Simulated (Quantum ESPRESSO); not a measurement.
## Projected density of states of magnetic GdSi2

Aim: the densities of states of GdSi2 in the lowest state of several starts.

Calculated with Quantum ESPRESSO 7.5; PBE; plane waves with SSSP 1.3 efficiency PBE potentials, no spin-orbit coupling.

### 1. Set-up

Symmetry: P6/mmm, No. 191, hexagonal system. The conventional cell has a = 4.059 Å, b = 4.059 Å, c = 4.071 Å, α = 90.00°, β = 90.00°, γ = 120.00°. Nearest to Gd lie 12 Si at 3.10 Å. Nearest to Si lie 3 Si at 2.34 Å and 6 Gd at 3.10 Å. Farther neighbours are not listed.

The cell comes from Materials Project 2023-11-01, a database of computed structures, and need not be the stable phase.

### 2. The magnetic state

This state came out lowest in a comparison of starts that is told elsewhere.

Contents of pw.in:

```
&CONTROL
  calculation = 'scf'
  prefix = 'pwscf'
  outdir = './tmp'
  pseudo_dir = './pseudo'
  disk_io = 'low'
  tprnfor = .true.
  tstress = .true.
/
&SYSTEM
  ibrav = 0
  celldm(1) = 8
  nat = 6
  ntyp = 3
  ecutwfc = 50
  ecutrho = 400
  nbnd = 40
  occupations = 'smearing'
  smearing = 'fd'
  degauss = 0.00999582
  nspin = 2
  starting_magnetization(1) = 0.3889
  starting_magnetization(2) = -0.3889
  starting_magnetization(3) = 0
/
&ELECTRONS
  conv_thr = 1.2d-08
  electron_maxstep = 150
  mixing_beta = 0.3
/
ATOMIC_SPECIES
Gd1   157.2500 Gd.paw.z_18.atompaw.wentzcovitch.v1.2.upf
Gd2   157.2500 Gd.paw.z_18.atompaw.wentzcovitch.v1.2.upf
Si     28.0850 Si.pbe-n-rrkjus_psl.1.0.0.UPF
CELL_PARAMETERS alat
   0.9588720200585    0.0000000000000    0.0000000000000
  -0.4794360100411    0.8304075283451    0.0000000000000
   0.0000000000000    0.0000000000000    1.9235032074852
ATOMIC_POSITIONS crystal
Gd1     0.0000000000    0.0000000000    0.0000000000
Gd2     0.0000000000    0.0000000000    0.5000000000
Si      0.6666666700    0.3333333300    0.2500000000
Si      0.6666666700    0.3333333300    0.7500000000
Si      0.3333333300    0.6666666700    0.2500000000
Si      0.3333333300    0.6666666700    0.7500000000
K_POINTS automatic
8 8 4 0 0 0
```

On the command line:

```bash
$ OMP_NUM_THREADS=1 mpirun -n 4 pw.x -nk 4 -in pw.in > pw.out
```

The program printed:

```text
Program PWSCF v.7.5 starts

     file Gd.paw.z_18.atompaw.wentzcovitch.v1.2.upf: wavefunction(s)  6S 0P 5D 0D 4F 0F renormalized
     file Gd.paw.z_18.atompaw.wentzcovitch.v1.2.upf: wavefunction(s)  6S 0P 5D 0D 4F 0F renormalized
     Message from routine setup:
     using ibrav=0 with symmetry is DISCOURAGED, use correct ibrav instead

     K-points division:     npool     =       4
     Subspace diagonalization in iterative solution of the eigenvalue problem:

     bravais-lattice index     =            0
     lattice parameter (alat)  =       8.0000  a.u.
     unit-cell volume          =     784.1783 (a.u.)^3
     number of atoms/cell      =            6
     number of atomic types    =            3
     number of electrons       =        52.00
     number of Kohn-Sham states=           40
     kinetic-energy cutoff     =      50.0000  Ry
     charge density cutoff     =     400.0000  Ry
     scf convergence threshold =      1.2E-08
     mixing beta               =       0.3000
     number of iterations used =            8  plain     mixing
     Exchange-correlation= PBE
                           (   1   4   3   4   0   0   0)

     celldm(1)=   8.000000  celldm(2)=   0.000000  celldm(3)=   0.000000
     celldm(4)=   0.000000  celldm(5)=   0.000000  celldm(6)=   0.000000

     crystal axes: (cart. coord. in units of alat)
               a(1) = (   0.958872   0.000000   0.000000 )
               a(2) = (  -0.479436   0.830408   0.000000 )
               a(3) = (   0.000000   0.000000   1.923503 )

     reciprocal axes: (cart. coord. in units 2 pi/alat)
               b(1) = (  1.042892  0.602114 -0.000000 )
               b(2) = (  0.000000  1.204228  0.000000 )
               b(3) = (  0.000000 -0.000000  0.519885 )

     PseudoPot. # 1 for Gd read from file:
     Gd.paw.z_18.atompaw.wentzcovitch.v1.2.upf
     Pseudo is Projector augmented-wave + core cor, Zval = 18.0

     PseudoPot. # 2 for Gd read from file:
     Gd.paw.z_18.atompaw.wentzcovitch.v1.2.upf
     Pseudo is Projector augmented-wave + core cor, Zval = 18.0

     PseudoPot. # 3 for Si read from file:
     Si.pbe-n-rrkjus_psl.1.0.0.UPF
     Pseudo is Ultrasoft + core correction, Zval =  4.0

     atomic species   valence    mass     pseudopotential
     Gd1              18.00   157.25000     Gd( 1.00)
     Gd2              18.00   157.25000     Gd( 1.00)
     Si                4.00    28.08500     Si( 1.00)

     Starting magnetic structure
     atomic species   magnetization
     Gd1             0.389
     Gd2            -0.389
     Si              0.000

     24 Sym. Ops., with inversion, found

   Cartesian axes

     site n.     atom                  positions (alat units)
         1        Gd1    tau(   1) = (   0.0000000   0.0000000   0.0000000  )
         2        Gd2    tau(   2) = (   0.0000000   0.0000000   0.9617516  )
         3        Si     tau(   3) = (   0.4794360   0.2768025   0.4808758  )
         4        Si     tau(   4) = (   0.4794360   0.2768025   1.4426274  )
         5        Si     tau(   5) = (  -0.0000000   0.5536050   0.4808758  )
         6        Si     tau(   6) = (  -0.0000000   0.5536050   1.4426274  )

     number of k points=    30  Fermi-Dirac smearing, width (Ry)=  0.0100
                       cart. coord. in units 2pi/alat
        k(    1) = (   0.0000000   0.0000000   0.0000000), wk =   0.0039062
        k(    2) = (   0.0000000   0.0000000   0.1299712), wk =   0.0078125
        k(    3) = (   0.0000000   0.0000000  -0.2599424), wk =   0.0039062
        k(    4) = (   0.0000000   0.1505285   0.0000000), wk =   0.0234375
        k(    5) = (   0.0000000   0.1505285   0.1299712), wk =   0.0468750
        [... 25 further k-points ...]

     Dense  grid:   106027 G-vectors     FFT dimensions: (  50,  50, 100)

     Smooth grid:    37509 G-vectors     FFT dimensions: (  36,  36,  72)

     Generating pointlists ...
     new r_m :   0.3025 (alat units)  2.4199 (a.u.) for type    1
     new r_m :   0.3025 (alat units)  2.4199 (a.u.) for type    2
     new r_m :   0.2284 (alat units)  1.8269 (a.u.) for type    3

     Initial potential from superposition of free atoms

     starting charge      51.9874, renormalised to      52.0000
     Starting wfcs are   80 randomized atomic wfcs
     Checking if some PAW data can be deallocated...

     Self-consistent Calculation

     iteration #  1     ecut=    50.00 Ry     beta= 0.30
     Davidson diagonalization with overlap
     ethr =  1.00E-02,  avg # of iterations =  3.5

     total energy              =   -1412.87735947 Ry
     estimated scf accuracy    <       1.44597045 Ry

     total magnetization       =    -1.01 Bohr mag/cell
     absolute magnetization    =    12.80 Bohr mag/cell

     iteration #  2     ecut=    50.00 Ry     beta= 0.30
     Davidson diagonalization with overlap
     ethr =  2.78E-03,  avg # of iterations =  8.4

     total energy              =   -1411.71584458 Ry
     estimated scf accuracy    <      70.46977486 Ry

     total magnetization       =    -2.64 Bohr mag/cell
     absolute magnetization    =     3.56 Bohr mag/cell

     [... further iterations left out ...]

     iteration # 21     ecut=    50.00 Ry     beta= 0.30
     Davidson diagonalization with overlap
     ethr =  1.04E-10,  avg # of iterations =  4.8

     total energy              =   -1413.94243178 Ry
     estimated scf accuracy    <       0.00000001 Ry

     total magnetization       =     0.00 Bohr mag/cell
     absolute magnetization    =    14.42 Bohr mag/cell

     iteration # 22     ecut=    50.00 Ry     beta= 0.30
     Davidson diagonalization with overlap
     ethr =  2.56E-11,  avg # of iterations =  3.3

     Magnetic moment per site  (integrated on atomic sphere of radius R)
     atom   1 (R=0.302)  charge= 15.8260  magn=  6.9436
     atom   2 (R=0.302)  charge= 15.8259  magn= -6.9436
     atom   3 (R=0.228)  charge=  1.8088  magn=  0.0000
     atom   4 (R=0.228)  charge=  1.8088  magn=  0.0000
     atom   5 (R=0.228)  charge=  1.8088  magn=  0.0000
     atom   6 (R=0.228)  charge=  1.8088  magn=  0.0000

     End of self-consistent calculation

     [... lines left out ...]
     the Fermi energy is    12.3358 ev

!    total energy              =   -1413.94243179 Ry
     estimated scf accuracy    <          2.1E-09 Ry
     smearing contrib. (-TS)   =      -0.01593422 Ry
     internal energy E=F+TS    =   -1413.92649756 Ry

     The total energy is F=E-TS. E is the sum of the following terms:
     one-electron contribution =    -215.79987667 Ry
     hartree contribution      =     142.27195033 Ry
     xc contribution           =     -72.17522634 Ry
     ewald contribution        =    -337.12399733 Ry
     one-center paw contrib.   =    -931.09934756 Ry

     total magnetization       =     0.00 Bohr mag/cell
     absolute magnetization    =    14.41 Bohr mag/cell

     convergence has been achieved in  22 iterations

     Forces acting on atoms (cartesian axes, Ry/au):

     atom    1 type  1   force =     0.00000000    0.00000000    0.00000000
     atom    2 type  2   force =     0.00000000   -0.00000000    0.00000000
     atom    3 type  3   force =     0.00000000    0.00000000   -0.00000234
     atom    4 type  3   force =    -0.00000000   -0.00000000    0.00000234
     atom    5 type  3   force =     0.00000000    0.00000000   -0.00000234
     atom    6 type  3   force =     0.00000000    0.00000000    0.00000234

     Total force =     0.000005     Total SCF correction =     0.000046
     SCF correction compared to forces is large: reduce conv_thr to get better values

     Computing stress (Cartesian axis) and pressure

          total   stress  (Ry/bohr**3)                   (kbar)     P=        5.76
   0.00008429   0.00000000  -0.00000000           12.40        0.00       -0.00
   0.00000000   0.00008429   0.00000000            0.00       12.40        0.00
   0.00000000   0.00000000  -0.00005105            0.00        0.00       -7.51

=------------------------------------------------------------------------------=
   JOB DONE.
=------------------------------------------------------------------------------=
```

It took 3 min on 4 MPI ranks of Intel Xeon 6975P-C (Granite Rapids), shared host; peak memory 1.6 GiB; 12 min of CPU time.

Spin moment in the atom's sphere by atom:

```
atom  spin moment in the atom's sphere (μB)
 Gd1                                   6.94
 Gd2                                  -6.94
 Si3                                   0.00
 Si4                                   0.00
 Si5                                   0.00
 Si6                                   0.00
```

This step gave:

* smearing term TS: 0.2168 eV
* pressure: 0.5763 GPa
* magnetization: 0 μB
* absolute magnetization: 14.41 μB
* final state: antiferromagnetic

[end of part 1 of 2]

[Logs and program files are shortened in this print: banners, set-up blocks, solver, clock and traceback lines can be left out without a mark of their own.]

[Logs are printed without paths, hosts, clocks, repeated set-up lines and the standing remarks that a program may print on its own settings, such as how far it seeks lower states.]

[Hosts, paths, dates, database ids (printed as entryN), source tags and the programs' standing remarks are cut or masked in the printed files.]

[Where a cell is said to come from a database of computed structures, the database is the Materials Project.]
